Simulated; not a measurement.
**The self-interstitial Y_i (4-fold void) in YF3 (Pnma) at charge 0**

Wanted: the geometry of Y_i (4-fold void) at charge 0 in YF3 (Pnma), and the states that it brings. We take a cell of 64 host atoms with 1 Y put in.

Program: an electronic-structure code. Level of theory: plane-wave PAW DFT, PBEsol and r2SCAN; relaxation and single points of a defect supercell. Results are calculated unless marked as measured.

### 1. The starting structure

The cell holds 65 atoms: 17 Y and 48 F. Cell: a = 9.320 Å, b = 9.320 Å, c = 8.738 Å, α = 90.0°, β = 90.0°, γ = 85.6°. It derives from YF3 (space group Pnma). Nearest the centre at fractional (0.287, 0.217, 0.002): Y65 at 0.00 Å, F9 at 1.80 Å, F43 at 1.81 Å, F53 at 1.81 Å, F19 at 1.82 Å, F63 at 2.27 Å, Y7 at 2.59 Å, Y37 at 2.59 Å.

Known beforehand: the electronic dielectric constant, (2.82, 2.74, 2.68), and the static one, (10.04, 9.91, 15.72), from a response run on this crystal (DFPT, PBEsol) at that run's own cell.

The cell's shortest repeat is 8.7 Å.

Spin is on, and the cell's moment is fixed at 1 μB.

### 2. Relaxation, PBEsol

Each atom starts 0.05 Å or so off its site in a random direction. Forces are taken at one point at (¼, ¼, ¼). The electron count is odd, so at least one spin is unpaired; this run locks the moment at 1 μB.

q0_M1.relax/input.yaml reads:

```yaml
crystal:
  lattice:
    - [6.33103595, 6.83936158, 0.0]
    - [-6.33103595, 6.83936158, 0.0]
    - [0.0, 0.0, 8.73806167]
  atoms:
    - { symbol: "Y", position: [0.19045052, 0.55954948, 0.46932742] }
    - { symbol: "Y", position: [0.69045052, 0.05954948, 0.46932742] }
    - { symbol: "Y", position: [0.05954948, 0.19045052, 0.21932742] }
    - { symbol: "Y", position: [0.55954948, 0.69045052, 0.21932742] }
    - { symbol: "Y", position: [0.44045052, 0.30954948, 0.28067258] }
    - { symbol: "Y", position: [0.94045052, 0.80954948, 0.28067258] }
    - { symbol: "Y", position: [0.30954948, 0.94045052, 0.03067258] }
    - { symbol: "Y", position: [0.80954948, 0.44045052, 0.03067258] }
    - { symbol: F, position: [0.30095837, 0.13589913, 0.1890046] }
    - { symbol: F, position: [0.80095837, 0.63589913, 0.1890046] }
    - { symbol: F, position: [0.44904163, 0.11410087, 0.4390046] }
    - { symbol: F, position: [0.94904163, 0.61410087, 0.4390046] }
    - { symbol: F, position: [0.36410087, 0.69904163, 0.0609954] }
    - { symbol: F, position: [0.86410087, 0.19904163, 0.0609954] }
    - { symbol: F, position: [0.38589913, 0.55095837, 0.3109954] }
    - { symbol: F, position: [0.88589913, 0.05095837, 0.3109954] }
    - { symbol: F, position: [0.38655222, 0.86344778, 0.29472565] }
    - { symbol: F, position: [0.88655222, 0.36344778, 0.29472565] }
    - { symbol: F, position: [0.36344778, 0.38655222, 0.04472565] }
    - { symbol: F, position: [0.86344778, 0.88655222, 0.04472565] }
    - { symbol: F, position: [0.13655222, 0.11344778, 0.45527435] }
    - { symbol: F, position: [0.63655222, 0.61344778, 0.45527435] }
    - { symbol: F, position: [0.11344778, 0.63655222, 0.20527435] }
    - { symbol: F, position: [0.61344778, 0.13655222, 0.20527435] }
    - { symbol: F, position: [0.11410087, 0.94904163, 0.1890046] }
    - { symbol: F, position: [0.61410087, 0.44904163, 0.1890046] }
    - { symbol: F, position: [0.13589913, 0.80095837, 0.4390046] }
    - { symbol: F, position: [0.63589913, 0.30095837, 0.4390046] }
    - { symbol: F, position: [0.05095837, 0.38589913, 0.0609954] }
    - { symbol: F, position: [0.55095837, 0.88589913, 0.0609954] }
    - { symbol: F, position: [0.19904163, 0.36410087, 0.3109954] }
    - { symbol: F, position: [0.69904163, 0.86410087, 0.3109954] }
    - { symbol: "Y", position: [0.19045052, 0.55954948, 0.96932742] }
    - { symbol: "Y", position: [0.69045052, 0.05954948, 0.96932742] }
    - { symbol: "Y", position: [0.05954948, 0.19045052, 0.71932742] }
    - { symbol: "Y", position: [0.55954948, 0.69045052, 0.71932742] }
    - { symbol: "Y", position: [0.44045052, 0.30954948, 0.78067258] }
    - { symbol: "Y", position: [0.94045052, 0.80954948, 0.78067258] }
    - { symbol: "Y", position: [0.30954948, 0.94045052, 0.53067258] }
    - { symbol: "Y", position: [0.80954948, 0.44045052, 0.53067258] }
    - { symbol: F, position: [0.30095837, 0.13589913, 0.6890046] }
    - { symbol: F, position: [0.80095837, 0.63589913, 0.6890046] }
    - { symbol: F, position: [0.44904163, 0.11410087, 0.9390046] }
    - { symbol: F, position: [0.94904163, 0.61410087, 0.9390046] }
    - { symbol: F, position: [0.36410087, 0.69904163, 0.5609954] }
    - { symbol: F, position: [0.86410087, 0.19904163, 0.5609954] }
    - { symbol: F, position: [0.38589913, 0.55095837, 0.8109954] }
    - { symbol: F, position: [0.88589913, 0.05095837, 0.8109954] }
    - { symbol: F, position: [0.38655222, 0.86344778, 0.79472565] }
    - { symbol: F, position: [0.88655222, 0.36344778, 0.79472565] }
    - { symbol: F, position: [0.36344778, 0.38655222, 0.54472565] }
    - { symbol: F, position: [0.86344778, 0.88655222, 0.54472565] }
    - { symbol: F, position: [0.13655222, 0.11344778, 0.95527435] }
    - { symbol: F, position: [0.63655222, 0.61344778, 0.95527435] }
    - { symbol: F, position: [0.11344778, 0.63655222, 0.70527435] }
    - { symbol: F, position: [0.61344778, 0.13655222, 0.70527435] }
    - { symbol: F, position: [0.11410087, 0.94904163, 0.6890046] }
    - { symbol: F, position: [0.61410087, 0.44904163, 0.6890046] }
    - { symbol: F, position: [0.13589913, 0.80095837, 0.9390046] }
    - { symbol: F, position: [0.63589913, 0.30095837, 0.9390046] }
    - { symbol: F, position: [0.05095837, 0.38589913, 0.5609954] }
    - { symbol: F, position: [0.55095837, 0.88589913, 0.5609954] }
    - { symbol: F, position: [0.19904163, 0.36410087, 0.8109954] }
    - { symbol: F, position: [0.69904163, 0.86410087, 0.8109954] }
    - { symbol: "Y", position: [0.287349, 0.217469, 0.00173] }
  host:
    repeats: [1, 1, 2]
    atoms:
      - { symbol: "Y", position: [0.19045052, 0.55954948, 0.93865484] }
      - { symbol: "Y", position: [0.69045052, 0.05954948, 0.93865484] }
      # ... 30 more atoms of the perfect host
basis:
  ecutwfc: 420
  xc_grid: 2
hamiltonian:
  xc: pbesol
kpoints:
  mp_grid: { grid: [1, 1, 1], shift: [0.25, 0.25, 0.25] }
magnetization:
  spin_polarized: true
  initial_magnetization: 1
  spin_locking: { lock_magnetization: hard }
scf:
  occupations: { method: fixed }
  max_iter: 60
output:
  forces: true
  charged_corrections:
    epsilon: [2.82, 2.74, 2.68]
    static_epsilon: [10.04, 9.91, 15.72]
    defect_position: [0.287349, 0.217469, 0.00173]
relax:
  f_tol: 0.02
  max_steps: 80
  random_displacement: { amplitude: 0.05, seed: 8762 }
checkpoint:
  write: "../q0_M1.relax.run"
  compress: false
  write_wavefunctions: true
  write_every: 100000
```

Run with:

```console
> dft run input.yaml --threads 4 --pin off --max-ram 7536MiB --backend cpu --events-out ev --progress --plain --runs-dir out
```

Numbers of over 12 decimals in the logs are rounded to 6 here.

Output:

```text
[... repeated set-up lines and file paths are left out, and long positions are rounded to six places ...]
Engine: dft, aarch64-unknown-linux-gnu
Pseudopotentials: kind: paw
Pseudopotential: Y, paw, valence charge 11, recommended cutoff 420 eV (normal), Y.paw
Pseudopotential: F, paw, valence charge 7, recommended cutoff 420 eV (normal), F.paw
Functional definition: PBEsol
  exchange = pbesol_x
  correlation = pbesol_c
Crystal: 65 atoms, lattice volume = 756.720 Å³
Basis set: ecut = 420 eV, 14795 PW (Γ), exchange–correlation on 128×128×120 points (8 copies of the dense FFT grid, shifted against one another)
Bands: 327, of which v1, the nominal top of the filled ones, is band 262 counted from 1 (261 counted from 0)
Symmetry: 1 space group operations
k-points: 1
Non-local potential: Y, projectors of the file, l = 0: 3, l = 1: 2, l = 2: 2, l = 3: 1
Non-local potential: F, projectors of the file, l = 0: 2, l = 1: 2, l = 2: 1
PAW form: soft (Blöchl's): semilocal exchange-correlation on the pseudo side does not see the compensation charge
PAW frozen core: Y, regenerated for the run's functional, and the local potential with it (the file was generated under x = pbe(κ = 0.804, μ = 0.219515), c = pbe(β = 0.066725))
PAW frozen core: F, regenerated for the run's functional, and the local potential with it (the file was generated under x = pbe(κ = 0.804, μ = 0.219515), c = pbe(β = 0.066725))
PAW one-centre angular grid: Y, 590 points (default); XC on 64 Gauss nodes
PAW one-centre angular grid: F, 110 points (default); XC on 64 Gauss nodes
Initial density: superposition of atomic densities (chi_scale 0.1, normalization cell, long waves kept (reshape's long-wave potential 0.60 eV rms))
Starting moments: Σ|m| = 1 μB on 65 of 65 sites
Initial wavefunctions: pseudopotential atomic-orbital guess
Functional: x = pbesol(κ = 0.804, μ = 0.123457), c = pbesol(β = 0.046)
SCF iter   1: F=—  HF=-103097.778898 eV  |F-HF|=—  |Δ(HF+E_count)|=         —  Δρ=6.85e-2 (↑6.58e-2 ↓6.85e-2)  dr2=2.12e2  dr2_m=3.61e-1  M=1.000 μB ∫|m|=1.074 μB  β_m=0.30  ethr=3.10e-3  ⟨swp⟩=5.0  Hψ=2000  notcnv=0  defer=126
preconditioner: auto → Resta (q_TF=auto, 2.565 Å⁻¹)  ε∞=4.5  [insulator: Δε(μ)=0.136 eV  Ē_g=15.828 eV  n_scr=218 (ndim 8)  ℏωp=29.7 eV  f_vac=0.000  ε∞_Penn≈4.5]
spin=Collinear: Resta preconditioning applied to the charge; magnetization (m = ρ↑ − ρ↓) channel mixes plain (no charge-response kernel on spin).
SCF iter   2: F=—  HF=-103063.066996 eV  |F-HF|=—  |Δ(HF+E_count)|=    3.47e1  Δρ=2.60e-2 (↑2.60e-2 ↓2.43e-2)  dr2=3.82e1  dr2_m=1.63e-1  M=1.000 μB ∫|m|=1.094 μB  β_m=0.38  ethr=3.10e-3  ⟨swp⟩=3.0  Hψ=1240  notcnv=0  defer=123
SCF iter   3: F=—  HF=-103054.206609 eV  |F-HF|=—  |Δ(HF+E_count)|=    8.86e0  Δρ=1.23e-2 (↑1.23e-2 ↓1.15e-2)  dr2=9.29e0  dr2_m=2.80e-2  M=1.000 μB ∫|m|=1.059 μB  β_m=0.52  ethr=3.10e-3  ⟨swp⟩=3.0  Hψ=1025  notcnv=0  defer=121
SCF iter   4: F=—  HF=-103051.573395 eV  |F-HF|=—  |Δ(HF+E_count)|=    2.63e0  Δρ=5.36e-3 (↑5.36e-3 ↓5.22e-3)  dr2=1.03e0  dr2_m=7.80e-3  M=1.000 μB ∫|m|=1.081 μB  β_m=0.55  ethr=1.78e-3  ⟨swp⟩=3.0  Hψ=1241  notcnv=0  defer=124
SCF iter   5: F=—  HF=-103051.436110 eV  |F-HF|=—  |Δ(HF+E_count)|=   1.37e-1  Δρ=2.49e-3 (↑2.49e-3 ↓2.39e-3)  dr2=1.99e-1  dr2_m=1.93e-3  M=1.000 μB ∫|m|=1.086 μB  β_m=0.65  ethr=1.98e-4  ⟨swp⟩=3.5  Hψ=1121  notcnv=0  defer=127
SCF iter   6: F=—  HF=-103051.443747 eV  |F-HF|=—  |Δ(HF+E_count)|=   7.64e-3  Δρ=1.01e-3 (↑1.01e-3 ↓8.83e-4)  dr2=3.03e-2  dr2_m=3.94e-4  M=1.000 μB ∫|m|=1.111 μB  β_m=0.73  ethr=3.81e-5  ⟨swp⟩=3.5  Hψ=842  notcnv=0  defer=127
SCF iter   7: F=—  HF=-103051.453263 eV  |F-HF|=—  |Δ(HF+E_count)|=   9.52e-3  Δρ=3.53e-4 (↑3.21e-4 ↓3.53e-4)  dr2=3.46e-3  dr2_m=7.22e-5  M=1.000 μB ∫|m|=1.126 μB  β_m=0.84  ethr=5.80e-6  ⟨swp⟩=3.0  Hψ=1045  notcnv=0  defer=127
SCF iter   8: F=—  HF=-103051.456983 eV  |F-HF|=—  |Δ(HF+E_count)|=   3.72e-3  Δρ=2.08e-4 (↑2.08e-4 ↓1.82e-4)  dr2=8.88e-4  dr2_m=3.63e-5  M=1.000 μB ∫|m|=1.139 μB  β_m=0.80  ethr=6.61e-7  ⟨swp⟩=2.0  Hψ=1147  notcnv=0  defer=127
SCF iter   9: F=—  HF=-103051.457199 eV  |F-HF|=—  |Δ(HF+E_count)|=   2.16e-4  Δρ=8.75e-5 (↑8.75e-5 ↓6.44e-5)  dr2=1.10e-4  dr2_m=1.27e-5  M=1.000 μB ∫|m|=1.146 μB  β_m=0.81  ethr=1.70e-7  ⟨swp⟩=3.0  Hψ=1026  notcnv=0  defer=127
SCF iter  10: F=—  HF=-103051.457257 eV  |F-HF|=—  |Δ(HF+E_count)|=   5.78e-5  Δρ=4.19e-5 (↑3.41e-5 ↓4.19e-5)  dr2=2.00e-5  dr2_m=5.86e-6  M=1.000 μB ∫|m|=1.151 μB  β_m=0.85  ethr=2.11e-8  ⟨swp⟩=3.5  Hψ=1033  notcnv=0  defer=127
SCF iter  11: F=—  HF=-103051.457277 eV  |F-HF|=—  |Δ(HF+E_count)|=   2.00e-5  Δρ=2.76e-5 (↑2.76e-5 ↓1.88e-5)  dr2=6.07e-6  dr2_m=2.89e-6  M=1.000 μB ∫|m|=1.154 μB  β_m=0.92  ethr=1.91e-9  ⟨swp⟩=5.0  Hψ=1688  notcnv=0
SCF iter  12: F=—  HF=-103051.457288 eV  |F-HF|=—  |Δ(HF+E_count)|=   1.12e-5  Δρ=1.61e-5 (↑1.48e-5 ↓1.61e-5)  dr2=3.79e-6  dr2_m=8.34e-7  M=1.000 μB ∫|m|=1.158 μB  β_m=0.88  ethr=1.16e-9  ⟨swp⟩=5.0  Hψ=1688  notcnv=0
SCF iter  13: F=—  HF=-103051.457291 eV  |F-HF|=—  |Δ(HF+E_count)|=   2.65e-6  Δρ=7.78e-6 (↑7.78e-6 ↓5.60e-6)  dr2=5.34e-7  dr2_m=1.97e-7  M=1.000 μB ∫|m|=1.160 μB  β_m=0.94  ethr=7.26e-10  ⟨swp⟩=4.5  Hψ=1685  notcnv=0
SCF iter  14: F=-103051.457292 eV  HF=-103051.457292 eV  |F-HF|=6.58e-8  |Δ(HF+E_count)|=   9.54e-7  Δρ=3.63e-6 (↑2.42e-6 ↓3.63e-6)  dr2=2.07e-7  dr2_m=2.95e-8  M=1.000 μB ∫|m|=1.161 μB  ethr=1.02e-10  ⟨swp⟩=4.0  Hψ=1504  notcnv=0
SCF 1 converged in 14 iterations: F = -103051.457292 eV  dr2 = 2.07e-7
  greatest PAW one-centre occupation: 0.994 electrons in one spin orbital (limit 2), on the Y atom at site 64 (counted from 0), in its partial waves of l = 0
relax step   1: F+E_penalty+E_count = -103051.45729165 eV  Δ(F+E_penalty+E_count) = +0.000e0 eV  max|allowed force component| = 1.309e1 eV/Å  Δτ_max = 0.0000 Å  (14 SCF iters, dr2 threshold 1.00e-5 eV, accepted)
[... the SCF cycles and remarks between the steps are left out from here to the last step ...]
relax step   2: F+E_penalty+E_count = -103058.82597017 eV  Δ(F+E_penalty+E_count) = -7.369e0 eV  max|allowed force component| = 5.778e0 eV/Å  Δτ_max = 0.1949 Å  (10 SCF iters, dr2 threshold 1.00e-4 eV, accepted)
relax step   3: F+E_penalty+E_count = -103061.70173515 eV  Δ(F+E_penalty+E_count) = -2.876e0 eV  max|allowed force component| = 1.714e0 eV/Å  Δτ_max = 0.1948 Å  (7 SCF iters, dr2 threshold 1.00e-4 eV, accepted)
relax step   4: F+E_penalty+E_count = -103062.56941608 eV  Δ(F+E_penalty+E_count) = -8.677e-1 eV  max|allowed force component| = 5.545e-1 eV/Å  Δτ_max = 0.1932 Å  (7 SCF iters, dr2 threshold 1.00e-4 eV, accepted)
relax step   5: F+E_penalty+E_count = -103062.89361496 eV  Δ(F+E_penalty+E_count) = -3.242e-1 eV  max|allowed force component| = 2.243e-1 eV/Å  Δτ_max = 0.2000 Å  (7 SCF iters, dr2 threshold 2.71e-5 eV, accepted)
relax step   6: F+E_penalty+E_count = -103062.96044243 eV  Δ(F+E_penalty+E_count) = -6.683e-2 eV  max|allowed force component| = 3.356e-1 eV/Å  Δτ_max = 0.2000 Å  (9 SCF iters, dr2 threshold 5.26e-6 eV, accepted)
relax step   7: F+E_penalty+E_count = -103062.97601548 eV  Δ(F+E_penalty+E_count) = -1.557e-2 eV  max|allowed force component| = 2.213e-1 eV/Å  Δτ_max = 0.0630 Å  (6 SCF iters, dr2 threshold 1.84e-5 eV, accepted)
relax step   8: F+E_penalty+E_count = -103062.99664657 eV  Δ(F+E_penalty+E_count) = -2.063e-2 eV  max|allowed force component| = 1.298e-1 eV/Å  Δτ_max = 0.0596 Å  (5 SCF iters, dr2 threshold 2.13e-5 eV, accepted)
relax step   9: F+E_penalty+E_count = -103063.00284262 eV  Δ(F+E_penalty+E_count) = -6.196e-3 eV  max|allowed force component| = 4.582e-2 eV/Å  Δτ_max = 0.0205 Å  (5 SCF iters, dr2 threshold 5.79e-6 eV, accepted)
SCF iter   1: F=—  HF=-103063.001989 eV  |F-HF|=—  |Δ(HF+E_count)|=         —  Δρ=1.84e-4 (↑1.84e-4 ↓1.75e-4)  dr2=5.47e-4  dr2_m=5.52e-6  M=1.000 μB ∫|m|=1.067 μB  β_m=0.30  ethr=1.46e-6  ⟨swp⟩=4.0  Hψ=1179  notcnv=0  defer=127
SCF iter   2: F=—  HF=-103063.001914 eV  |F-HF|=—  |Δ(HF+E_count)|=   7.48e-5  Δρ=1.25e-4 (↑1.25e-4 ↓1.18e-4)  dr2=2.32e-4  dr2_m=2.81e-6  M=1.000 μB ∫|m|=1.067 μB  β_m=0.57  ethr=1.05e-7  ⟨swp⟩=2.0  Hψ=702  notcnv=0  defer=116
SCF iter   3: F=—  HF=-103063.001863 eV  |F-HF|=—  |Δ(HF+E_count)|=   5.05e-5  Δρ=2.53e-5 (↑2.53e-5 ↓2.47e-5)  dr2=2.30e-5  dr2_m=9.09e-8  M=1.000 μB ∫|m|=1.067 μB  β_m=0.54  ethr=4.44e-8  ⟨swp⟩=2.0  Hψ=931  notcnv=0  defer=116
SCF iter   4: F=—  HF=-103063.003232 eV  |F-HF|=—  |Δ(HF+E_count)|=   1.37e-3  Δρ=9.46e-6 (↑9.46e-6 ↓9.28e-6)  dr2=1.64e-6  dr2_m=1.41e-8  M=1.000 μB ∫|m|=1.067 μB  β_m=0.72  ethr=4.40e-9  ⟨swp⟩=2.0  Hψ=833  notcnv=0  defer=116
SCF iter   5: F=—  HF=-103063.003232 eV  |F-HF|=—  |Δ(HF+E_count)|=   2.25e-7  Δρ=4.12e-6 (↑4.12e-6 ↓4.06e-6)  dr2=3.78e-7  dr2_m=4.57e-10  M=1.000 μB ∫|m|=1.067 μB  β_m=0.63  ethr=3.13e-10  ⟨swp⟩=2.0  Hψ=1037  notcnv=0  defer=116
SCF iter   6: F=-103063.003232 eV  HF=-103063.003232 eV  |F-HF|=4.58e-9  |Δ(HF+E_count)|=   5.69e-8  Δρ=9.88e-7 (↑9.88e-7 ↓9.85e-7)  dr2=2.21e-8  dr2_m=1.44e-10  M=1.000 μB ∫|m|=1.067 μB  ethr=1.91e-11  ⟨swp⟩=4.0  Hψ=1655  notcnv=0
SCF 10 converged in 6 iterations: F = -103063.003232 eV  dr2 = 2.21e-8
relax step  10: F+E_penalty+E_count = -103063.00323207 eV  Δ(F+E_penalty+E_count) = -3.895e-4 eV  max|allowed force component| = 1.108e-2 eV/Å  Δτ_max = 0.0040 Å  (6 SCF iters, accepted)
NSCF: frozen V_eff on 1 k-points
the band table was solved once a step of the walk had ended and its energy, with any forces and stress, was formed, with the checks that follow a solve (2713 applications of the Hamiltonian). They found nothing against the state; [...]
SCF converged after 6 iterations
Stability checked in part: among states of this total moment the steps that led to this state did not find it unstable. No probe was made; neither looks for a lower state of another moment (fixed_total_moment; see scf.lower_state_search)
Magnetization: 1.0000 μB (262.0000 up, 261.0000 down)
Absolute magnetization: 1.0723 μB (∫|ρ↑−ρ↓|, with the PAW one-centre terms)
Spin contamination: 0.0023 ħ² per cell (⟨S²⟩ above its minimum at these occupations)
Per-site moments (μB) at R_I (Å): [(0.000522796, 0.921639), (0.000218988, 0.922481), (-0.00275665, 0.908847), [... 62 left out ...]
Free energy (F): -103063.003232 eV
Harris-Foulkes:  -103063.003232 eV  (|F-HF|=4.58e-9)
Internal energy: -103063.003232 eV  (E = F + TS)
E sigma→0 (E₀):  -103063.003232 eV
Fermi energy:    12.548240 (↑ 12.548240, ↓ 12.322885) eV
--- Per-component energies (eV) ---
  E_band       = -2392.114057
  E_kinetic    = 15153.532658
  E_local      = -32623.372147  (includes V_loc(G=0)·N_el)
  E_nonlocal   = 4414.476295
  E_hartree    = 11527.369274
  E_xc         = -6737.108270
  E_vxc        = -8295.738835  (∫ρ·V_xc dr)
  E_paw        = -56451.301491  (= ΣΔE_a)
  E_vpaw       = -4095.849340  (= ΣTr[D̂ρ^β])
  E_aug_tail   = 0.098175  (compensation charges beyond the density's cutoff)
  E_ewald      = -38351.264111
  E_core_change = 4.566384  (= ΣΔE_core)
  E_smearing   = -0.000000  (= −TS)
  E_closure    = -0.000000  (closes the sum)
  Σ components = -103063.003232   (vs F -103063.003232, Δ=0.00e0)
--- Forces (eV/Å), atoms counted from 1 ---
  atom   1  Y      0.00409147    -0.00208883     0.00460620
  atom   2  Y     -0.00223122     0.00122551     0.00618331
  [... 4 atoms left out ...]
  atom   7  Y     -0.01108247     0.00469489    -0.00099264
  [... 1 atom left out ...]
  atom   9  F      0.00278396    -0.00035129     0.00294799
  [... 9 atoms left out ...]
  atom  19  F      0.00130131     0.00391688     0.00476891
  [... 9 atoms left out ...]
  atom  29  F     -0.00174085     0.00229464     0.00118537
  [... 7 atoms left out ...]
  atom  37  Y     -0.00257743    -0.00445734     0.00314452
  [... 3 atoms left out ...]
  atom  41  F      0.00139177    -0.00063125    -0.00045960
  [... 1 atom left out ...]
  atom  43  F      0.00220891    -0.00120694    -0.00090592
  [... 9 atoms left out ...]
  atom  53  F      0.00204706    -0.00172571     0.00507899
  [... 9 atoms left out ...]
  atom  63  F     -0.00070888    -0.00205965    -0.00173396
  [... 1 atom left out ...]
  atom  65  Y      0.00222605    -0.00691308    -0.00293630
  max |Σ_I F_I| component: 6.63e-5 eV/Å
--- Band table (eV) ---
  k-point 0 ↑: bands = ["-32.4770", "-32.4668", "-32.4643", "-32.4523", [... 319 left out ...] "16.2135", "16.2223", "16.2800", "16.2968"]
  k-point 0 ↓: bands = ["-32.4757", "-32.4655", "-32.4637", "-32.4517", [... 319 left out ...] "16.2331", "16.2431", "16.2975", "16.3097"]
--- Relaxed structure (10 steps of the walk, 10 accepted, 0 SCFs on fresh bases) ---
  F+E_penalty+E_count = -103063.00323207 eV   max|allowed force component| = 1.108e-2 eV/Å
  atoms:
    - { symbol: Y, position: [0.188679, 0.563517, 0.462449] }
    - { symbol: Y, position: [0.691134, 0.050195, 0.468134] }
    [... 4 atoms left out ...]
    - { symbol: Y, position: [0.306063, 0.933832, 0.043602] }
    [... 1 atom left out ...]
    - { symbol: F, position: [0.350805, 0.126955, 0.202717] }
    [... 9 atoms left out ...]
    - { symbol: F, position: [0.369943, 0.427037, 0.089369] }
    [... 9 atoms left out ...]
    - { symbol: F, position: [0.045910, 0.392624, 0.069178] }
    [... 7 atoms left out ...]
    - { symbol: Y, position: [0.464046, 0.298034, 0.745266] }
    [... 3 atoms left out ...]
    - { symbol: F, position: [0.293893, 0.140552, 0.694793] }
    [... 1 atom left out ...]
    - { symbol: F, position: [0.454864, 0.105782, 0.930622] }
    [... 9 atoms left out ...]
    - { symbol: F, position: [0.130744, 0.071507, 0.910389] }
    [... 9 atoms left out ...]
    - { symbol: F, position: [0.149943, 0.371577, 0.797125] }
    [... 1 atom left out ...]
    - { symbol: Y, position: [0.250435, 0.249248, -0.000139] }
```

Elapsed: 8.2 min, on 4 threads of Arm Neoverse N1, shared host; peak memory 2.8 GiB.

Step by step:

```csv
step,energy less that of the first step (eV),largest force component (eV/Å)
1,0.0000,13.0937
2,-7.3687,5.7782
3,-10.2444,1.7142
4,-11.1121,0.5545
5,-11.4363,0.2243
6,-11.5031,0.3356
7,-11.5187,0.2213
8,-11.5394,0.1298
9,-11.5456,0.0458
10,-11.5459,0.0111
```

The atoms that moved most (Å, from the sites as typed, ahead of the random displacement, the mean shift of all atoms taken out):

| atom | dx | dy | dz | length |
| --- | --- | --- | --- | --- |
| F53 | 0.228 | -0.323 | -0.391 | 0.557 |
| F19 | -0.216 | 0.325 | 0.391 | 0.552 |
| F9 | 0.372 | 0.283 | 0.121 | 0.483 |
| F63 | -0.359 | -0.281 | -0.120 | 0.471 |
| Y65 | -0.435 | -0.032 | -0.015 | 0.437 |
| Y37 | 0.222 | 0.086 | -0.308 | 0.390 |
| Y3 | -0.207 | -0.085 | 0.307 | 0.380 |
| F11 | 0.005 | 0.061 | 0.226 | 0.234 |

The largest force component ends at 0.0111 eV/Å, within the tolerance of 0.02 eV/Å. The energy fell by 11.55 eV, counted from the randomly displaced start.

Neighbours of Y65 at the end:

```
atom  distance (Å)
 F19         2.210
 F53         2.210
 F63         2.269
  F9         2.270
 F43         2.322
 F29         2.322
 F41         2.869
 F31         2.871
```

(Continued in part 2 of 2.)

[Logs are printed without paths, hosts, clocks, repeated set-up lines and the standing remarks that a program may print on its own settings, such as how far it seeks lower states.]

[Hosts, paths, dates, database ids (printed as entryN), source tags and the programs' standing remarks are cut or masked in the printed files.]

[A defect's name tells the site on which it was built; relaxed atoms can leave that site.]

[For some hosts the program warned that the k-mesh of the response run may be too coarse for force constants and the static dielectric constant; such warnings are not shown here.]
